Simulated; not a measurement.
# Rb_K (−1) in a 24-atom cell of KS (P-62m), part 2 of 2

One charge state (−1) of a substitutional impurity in KS (P-62m), run in a cell of 24 host atoms with 1 K taken out and 1 Rb put in.

Plane-wave PAW DFT, PBEsol; relaxation and single points of a defect supercell at fixed charge in a uniform background.

So far: The structure; Relaxation, PBEsol.

## Step 3: Single point on the relaxed structure

Level of this step: plane-wave PAW DFT, PBEsol; single point of a charged defect supercell on the structure relaxed with PBEsol; PAW set soft_1.

Defect states can disperse in a cell of this size, so the energy is taken again at a 2×2×2 shifted mesh, on the relaxed structure. This run also reports how far each state near the gap is spread, and the spin density at the nuclei.

The sampling is now a 2×2×2 shifted mesh.

Contents of qm1_M1.point/input.yaml:

```yaml
crystal:
  checkpoint: "../qm1_M1.relax.run"
  host: checkpoint
total_charge: -1
basis:
  ecutwfc: 420
  xc_grid: 2
hamiltonian:
  xc: pbesol
  pseudopotentials: { kind: paw, paw: { folder: soft_1 }, xc_functional: pbe }
kpoints:
  mp_grid: { grid: [2, 2, 2], shift: [0.5, 0.5, 0.5] }
magnetization:
  spin_polarized: true
  initial_magnetization: 1
  spin_locking: { lock_magnetization: hard }
scf:
  occupations: { method: fermi_dirac, width: 0.01 }
  max_iter: 80
output:
  forces: true
  eigenvalues: true
  charged_corrections:
    epsilon: [2.94, 2.94, 3.85]
    static_epsilon: [5.17, 5.17, 7.31]
    defect_position: [0.345182, 0.654818, 0.654818]
  eigenstates: { localisation: true }
  populations: true
  efg: {}
  band_densities: [{ bands: [v1, v1] }, { bands: [c1, c1] }]
  write_density: true
  write_potential: true
  volumetric_format: npy
  elf: true
checkpoint:
  read: "../qm1_M1.relax.run"
  write: "../qm1_M1.point.run"
  compress: false
  write_wavefunctions: false
  write_every: 100000
```

Run with:

```
$ dft run input.yaml --threads 4 --pin off --max-ram 15073MiB --backend cpu --events-out ev --progress --plain --runs-dir out
```

Numbers of over 12 decimals in the logs are rounded to 6 here.

Log:

```text
[...]
crystal.checkpoint: the structure is that of <dir>, a `relax` run, at its step 13: its result, under pbesol at a charge of -1 e; 24 atoms read, 0 with a starting moment; crystal.structure_sha256 for this input is
Rb: output.efg is read without spin–orbit coupling, which moves field gradients at and beside such atoms by some per cent and up to a factor of two; PAW files take it under magnetization.noncollinear and magnetization.spin_orbit
[...]
Crystal: 24 atoms, lattice volume = 708.515 Å³
Basis set: ecut = 420 eV, 13781 PW (Γ), exchange–correlation on 144×144×120 points (8 copies of the dense FFT grid, shifted against one another)
Bands: 115, of which v1, the nominal top of the filled ones, is band 91 counted from 1 (90 counted from 0)
Symmetry: 1 space group operations
[...]
k-points: 4 of 8 (time reversal used)
[...]
Stability of the state it starts from, as read at its close in the collinear treatment: not read negative (Ritz values of 1 − χ₀K, real part plus size of imaginary part, from 1.0 to 1.3, by its mixing steps under no symmetry); [...]
Starting moments: Σ|m| = 1 μB on 24 of 24 sites; this step starts from the density that it was given
[...]
iter 1 solved again at ethr=5.98e-6 eV; its pass at ethr=3.10e-3 eV (dr2=1.08e-2 eV) is discarded
[...]
SCF iter   8: F=-30529.461981 eV  HF=-30529.461981 eV  |F-HF|=7.79e-9  |Δ(HF+E_count)|=   1.45e-7  Δρ=3.12e-7 (↑3.12e-7 ↓2.95e-7)  dr2=4.56e-9  dr2_m=5.55e-11  M=1.000 μB ∫|m|=1.062 μB  ethr=2.21e-11  ⟨swp⟩=10.0  Hψ=5775  notcnv=0
SCF 1 converged in 8 iterations: F = -30529.461981 eV  dr2 = 4.56e-9
[...]
SCF converged after 8 iterations
[...]
Magnetization: 1.0000 μB (91.0000 up, 90.0000 down)
Absolute magnetization: 1.0624 μB (∫|ρ↑−ρ↓|, with the PAW one-centre terms)
[...]
Per-site moments (μB) at R_I (Å): [(0.00471326, 1.284210), (0.00467465, 1.283914), (0.00458156, 1.297625), [... 21 left out ...]
Free energy (F): -30529.461981 eV
[...]
Internal energy: -30529.461981 eV  (E = F + TS)
E sigma→0 (E₀):  -30529.461981 eV
Fermi energy:    5.231083 (↑ 5.370288, ↓ 4.587458) eV
[...]
--- Forces (eV/Å), atoms counted from 1 ---
  atom   1  K      0.01204329     0.01610213    -0.00018176
  atom   2  K      0.01101639     0.01695557    -0.00021793
  atom   3  K     -0.01219738     0.00320493     0.00597511
  [... 1 atom left out ...]
  atom   5  K      0.00953868    -0.00990827    -0.00253948
  atom   6  K      0.01055783    -0.00966868     0.00220676
  [... 4 atoms left out ...]
  atom  11  Rb     0.00724038    -0.01822441     0.00037691
  [... 1 atom left out ...]
  atom  13  S      0.00165255    -0.00709289     0.18310629
  [... 1 atom left out ...]
  atom  15  S      0.00312560    -0.00690802    -0.18291947
  [... 1 atom left out ...]
  atom  17  S     -0.01064782     0.00854609    -0.19880987
  [... 1 atom left out ...]
  atom  19  S     -0.01038617     0.00911814     0.19996737
  [... 1 atom left out ...]
  atom  21  S     -0.01865886    -0.00158819     0.17345974
  [... 2 atoms left out ...]
  atom  24  S     -0.01467789    -0.00363569    -0.16504078
  max |Σ_I F_I| component: 7.67e-6 eV/Å
--- PAW observables at the nuclei: V_zz in 10²¹ V/m², potentials from the cell's mean, atoms counted from 1 ---
  [... 4 lines on atoms farther from the defect left out ...]
  atom   3  K  V_zz =    -0.973449   η = 0.9201   by run symmetry: allowed
            electrostatic potential = -2063.114775 V   contact ρ = 34985.352455 e/Å³   contact ρ_s (e/Å³): all electrons +0.092270, valence +0.092561
  [... 2 lines on atoms farther from the defect left out ...]
  atom   5  K  V_zz =    -0.992753   η = 0.8167   by run symmetry: allowed
[...]
atom   6  K  V_zz =    -0.992070   η = 0.8232   by run symmetry: allowed
[...]
atom  11  Rb V_zz =    -1.698059   η = 0.0559   by run symmetry: allowed
[...]
atom  13  S  V_zz =   +21.759042   η = 0.0211   by run symmetry: allowed
[...]
atom  15  S  V_zz =   +21.725647   η = 0.0209   by run symmetry: allowed
[...]
atom  17  S  V_zz =   +27.852535   η = 0.0126   by run symmetry: allowed
[...]
atom  19  S  V_zz =   +27.854049   η = 0.0126   by run symmetry: allowed
[...]
atom  21  S  V_zz =   +27.487757   η = 0.0169   by run symmetry: allowed
[...]
atom  24  S  V_zz =   +27.502480   η = 0.0171   by run symmetry: allowed
[...]
F Makov-Payne    = n/a  (the rows are of the electrons' constant alone; dft place-levels tells what screens the charge)
[...]
--- Band table (eV; the first three rows and the last of 8) ---
[...]
[... further k-points left out ...]
--- Löwdin populations: 24 sites ---
  site symbol       q [e]    m [muB]
     0      K      8.2814     0.0052
     1      K      8.2813     0.0051
     2      K      8.2818     0.0051
  [... 1 atom left out ...]
     4      K      8.2823     0.0050
     5      K      8.2824     0.0051
  [... 4 atoms left out ...]
    10     Rb      8.2323    -0.0010
  [... 1 atom left out ...]
    12      S      6.7952     0.2209
  [... 1 atom left out ...]
    14      S      6.7952     0.2214
  [... 1 atom left out ...]
    16      S      6.6331     0.0025
  [... 1 atom left out ...]
    18      S      6.6334     0.0025
  [... 1 atom left out ...]
    20      S      6.6347     0.0002
  [... 2 atoms left out ...]
    23      S      6.6350     0.0002
  spilling = 0.008101 (of n_electrons = 181.000000)
--- Band densities, each state counted as filled ---
  window                                       electrons  max residual (eV)  cut levels
  bands: [v1, v1]                    1.000000 + 1.000000             1.9e-4           0
  bands: [c1, c1]                    1.000000 + 1.000000             1.8e-4           0
```

The job ended after 49 s (4 threads of Arm Neoverse V1, shared host; peak memory 1.9 GiB).

The column dr2 measures how far the density is from self-consistency, as an energy; F and HF (Harris–Foulkes) agree once it is small.

Under PBEsol at a 2×2×2 shifted mesh the largest force component on this structure is 0.22 eV/Å, so it isn't at rest in these settings.

From eigenstates.tsv, first k-point; energies on the run's zero. The participation number counts the atoms that a state is spread over, of 24; bands count from 0.

```tsv
spin	band	energy (eV)	occupation	participation	largest share on	share
down	84	3.393	1.00	14.6	S16	0.11
down	85	3.467	1.00	9.7	S13	0.15
down	86	3.484	1.00	12.7	S20	0.13
down	87	3.518	1.00	13.3	S18	0.11
down	88	3.749	1.00	7.2	S16	0.18
down	89	3.762	1.00	7.3	S14	0.19
down	90	5.487	0.00	5.0	S14	0.23
down	91	5.738	0.00	8.2	S18	0.17
down	92	5.748	0.00	8.2	S24	0.17
down	93	6.521	0.00	22.0	Rb11	0.06
down	94	7.260	0.00	15.4	S13	0.11
up	85	3.401	1.00	11.6	S16	0.13
up	86	3.465	1.00	14.8	S18	0.10
up	87	3.500	1.00	14.6	S19	0.09
up	88	3.677	1.00	9.4	S15	0.16
up	89	3.690	1.00	9.2	S14	0.16
up	90	5.050	1.00	4.9	S14	0.23
up	91	5.730	0.00	6.2	S18	0.20
up	92	5.747	0.00	6.2	S24	0.20
up	93	6.503	0.00	22.2	Rb11	0.06
up	94	6.929	0.00	4.9	S15	0.23
up	95	7.299	0.00	21.4	S21	0.07
```

Under PBEsol at the first k-point of a 2×2×2 shifted mesh, the highest filled state is spin up, spread over 5 of 24 atoms, and the lowest empty one, 0.44 eV above it, is spin down, spread over 5 of 24 atoms.

Löwdin populations of the atoms near the centre, and their excess over far atoms of the same element, which can also hold differences between inequivalent host sites (the log counts sites from 0):

```tsv
atom	distance from the centre (Å)	electrons	excess
Rb11	0.06	8.232	-
S17	3.19	6.633	-0.056
S19	3.19	6.633	-0.056
S15	3.22	6.795	0.106
S21	3.22	6.635	-0.054
S13	3.23	6.795	0.106
S24	3.23	6.635	-0.054
K6	3.99	8.282	0.011
```

The largest moments in the atoms' spheres: S14 0.15, S16 0.15, S15 0.14, S13 0.14, K1 0.00, K2 0.00 μB.

Contact couplings A = (2/3) μ0 ge μB gN μN ρs / (2S h), for each element's most abundant magnetic isotope:

```tsv
atom	isotope	distance from the centre (Å)	contact spin density (e/Å³)	A (MHz)
S16	33S	5.37	1.89	96.1
S14	33S	5.37	1.88	95.9
S13	33S	3.23	1.86	94.8
S15	33S	3.22	1.86	94.6
K1	39K	4.06	0.0975	3.0
K2	39K	4.06	0.0962	3.0
K3	39K	4.01	0.0923	2.9
K6	39K	3.99	0.0917	2.8
K4	39K	4.01	0.0915	2.8
K5	39K	3.99	0.0907	2.8
```

Spin density in the ab plane at fractional z = 0.655, through the centre, with atoms of K and Rb and S within 0.45 Å of it.

Ten even steps from '_' (-0.001 e/Å³) to '@' (0.090 e/Å³), each cell a mean:
```
______________________________....::==**==..______________
________________________________..::::::::________________
________________________________........__________________
__________________________________________________________
__________________________________________________________
__________________________________________________________
__________________________________________________________
__________________________________________________________
__________________________________________________________
__________________________________________________________
__________________________________________________________
__________________________________________________________
__________________________________________________________
__________________________________________________________
__________________________________________________________
__________________________________________________________
__________________________________________________________
__________________________________________________________
__________________________________________________________
__________________________________________________________
________________________________________..::..____________
________________________________________..====::__________
__________________________________..::--::..--::__________
________________________________..::++@@##..______________
```
Columns run along a (10.2 Å), rows up along b (10.2 Å). Atoms in or near the plane, at fractional coordinates: K at (0.75, 0.75), K at (0.66, 0.34), K at (0.99, 0.01), Rb at (0.35, 0.66), S at (0.73, 0.06), S at (0.07, 0.75), S at (0.34, 0.34).

ELF in the ab plane at fractional z = 0.655, through the centre, with atoms of K and Rb and S within 0.45 Å of it. It is the smooth field of the valence electrons, not physical close to the nuclei.

Ten even steps from '0' (0.01) to '9' (0.91), each cell a mean:
```
99720000037875101368899840489
65200110001210001135677620146
10001121000001221101111000000
55432111000002442000233100134
99874100012101232015898720389
98897200478741010049989940489
75898304898985000059989830389
77998217952697200037998610267
78997127952697200003554100025
46774016988985000000000000002
01110002566631000000001232000
11100000011000000000002553100
67741014666531000012100243003
99972038999875101578740011027
99972048975797204899983000038
89840048710599306986895000026
45300136733899305998984000002
00002335678998302688740011100
00136654445653100111100012210
00036764210000000123443211100
32003553001343002689987520002
88510221037898302899889740158
89840000169999502797358950389
79950000179998402687579950598
```
Columns run along a (10.2 Å), rows up along b (10.2 Å). Atoms in or near the plane, at fractional coordinates: K at (0.75, 0.75), K at (0.66, 0.34), K at (0.99, 0.01), Rb at (0.35, 0.66), S at (0.73, 0.06), S at (0.07, 0.75), S at (0.34, 0.34).

Valence density in the ab plane at fractional z = 0.655, through the centre, with atoms of K and Rb and S within 0.45 Å of it. It is the smooth field of the valence electrons, not physical close to the nuclei.

Ten even steps from '0' (0.0 e/Å³) to '9' (4.2 e/Å³), each cell a mean:
```
64100000000110000001111000025
10000000000000000000000000001
00000000000000000000000000000
00000000000000000000000000000
11100000000000000000232100000
22210000001000000002686200001
22220000134310000002786200001
12210001343430000001342100001
01100001343420000000000000000
00000000233310000000000000000
00000000011000000000000000000
00000000000000000000000000000
11100000000000000000000000000
34310000011100000011100000001
45310000222210000257520000001
22100001210210001499830000000
00000001222210000378620000000
00000000111100000122100000000
00000000000000000000000000000
00000000000000000000000000000
00000000000000000000110000000
21000000001221000012221000002
86200000003653000012222100026
97300000002542000012222100048
```
Columns run along a (10.2 Å), rows up along b (10.2 Å). Atoms in or near the plane, at fractional coordinates: K at (0.75, 0.75), K at (0.66, 0.34), K at (0.99, 0.01), Rb at (0.35, 0.66), S at (0.73, 0.06), S at (0.07, 0.75), S at (0.34, 0.34).

## Step 4: A series in k-mesh

Contents of qm1_M1.s0/input.yaml:

```yaml
crystal:
  checkpoint: "../qm1_M1.relax.run"
  host: checkpoint
total_charge: -1
basis:
  ecutwfc: 420
  xc_grid: 2
hamiltonian:
  xc: pbesol
  pseudopotentials: { kind: paw, paw: { folder: soft_1 }, xc_functional: pbe }
kpoints:
  mp_grid: { grid: [1, 1, 1] }
magnetization:
  spin_polarized: true
  initial_magnetization: 1
  spin_locking: { lock_magnetization: hard }
scf:
  occupations: { method: fixed }
  max_iter: 80
output:
  forces: true
  eigenvalues: true
  charged_corrections:
    epsilon: [2.94, 2.94, 3.85]
    static_epsilon: [5.17, 5.17, 7.31]
    defect_position: [0.345182, 0.654818, 0.654818]
checkpoint:
  read: "../qm1_M1.relax.run"
  write: "../qm1_M1.s0.run"
  compress: false
  write_wavefunctions: false
  write_every: 100000
```

Single points on the same structure, on Arm Neoverse V1, shared host:

```tsv
setting	threads	energy less the last (eV)	largest force (eV/Å)	SCF cycles	time	peak memory (GiB)
1x1x1 Gamma	4	0.2455	0.019	2	2.5 s	0.83
1x1x1 quarter point	4	0.0070	0.275	8	11 s	1.2
1x1x1 zone corner	4	0.2866	1.020	24	11 s	1.1
2x2x2 Gamma	4	0.0736	0.743	15	36 s	2.4
3x3x3 Gamma	4	0.0000	0.205	9	2.1 min	2.9
```

From the caveats of place-levels on the PBEsol run of this state at a 2×2×2 shifted mesh, each cut to its opening words:

- charge −1 (1 μB): it parts from the run at its places by a charge that spreads by about 4 Å along one vector (1.6 Å or more is wide), by its potential at epsilon [2.94, 2.94, [...]
- charge −1 (1 μB): its alignment with the host at atomic sites is doubtful: the mean over the far sites moves by -0.2836 eV from their farther parts to their nearer, more than [...]
- charge −1 (1 μB): the far atoms show a dipole or second moment of the defect's charge, for which the correction takes or leaves out 2.249 eV: further moments aren't read, and [...]
- charge −1 (1 μB): its displacements don't fall off away from the defect: farther atoms stand 0.096 Å off the host's places

## Step 5: Outcome

```yaml
charge: −1
total_moment: 1.00 μB, locked in the input
energy_gained_in_the_first_finished_relaxation_of_this_state_as_set_up: 0.41 eV, from the randomly displaced start
largest_displacement_from_the_ideal_sites: 0.14 Å
neighbours_of_rb11: S 3.17, S 3.17, S 3.21, S 3.21, S 3.25, S 3.25 Å
move_of_rb11_off_its_site: 0.06 Å
highest_filled_state_at_the_first_k_point: spin up, spread over 5 of 24 atoms
lowest_empty_state_at_the_first_k_point: 0.44 eV above it, spin down, spread over 5 of 24 atoms
largest_moment_in_an_atom_s_sphere: 0.15 μB on S14; 3 others come within a tenth of that
```

At charge −1 the cell relaxes by 0.41 eV from its start (a figure that depends in part on that start) in its first finished relaxation; after the last one (PBEsol) atoms stand up to 0.14 Å from the ideal sites; at the first k-point the highest filled state is spread over 5 of 24 atoms and the lowest empty one lies 0.44 eV above it. place-levels (PBEsol) holds charge −1 at 1 μB, and puts (0/−1) at 1.71 eV above the valence top, with a gap of 1.42 eV. The energy fell by 0.415 eV from the randomly displaced start; against the sites as typed, S13 ends farthest off, by 0.14 Å, once the mean shift is taken out. Against a neutral run at the same places, place-levels reads the difference in charge as wide (4.00 Å where it is widest against the cell, wide from 1.56 Å); the carrier so read can be that of either run. Keep in mind: the images are only 8.5 Å apart; PBEsol makes the gap too small and tends to spread out bound carriers; force components of up to 0.22 eV/Å remain in a run at the final settings.

[Logs are printed without paths, hosts, clocks, repeated set-up lines and the standing remarks that a program may print on its own settings, such as how far it seeks lower states.]

[Hosts, paths, dates, database ids (printed as entryN), source tags and the programs' standing remarks are cut or masked in the printed files.]

[A defect's name tells the site on which it was built; relaxed atoms can leave that site.]

[For some hosts the program warned that the k-mesh of the response run may be too coarse for force constants and the static dielectric constant; such warnings are not shown here.]
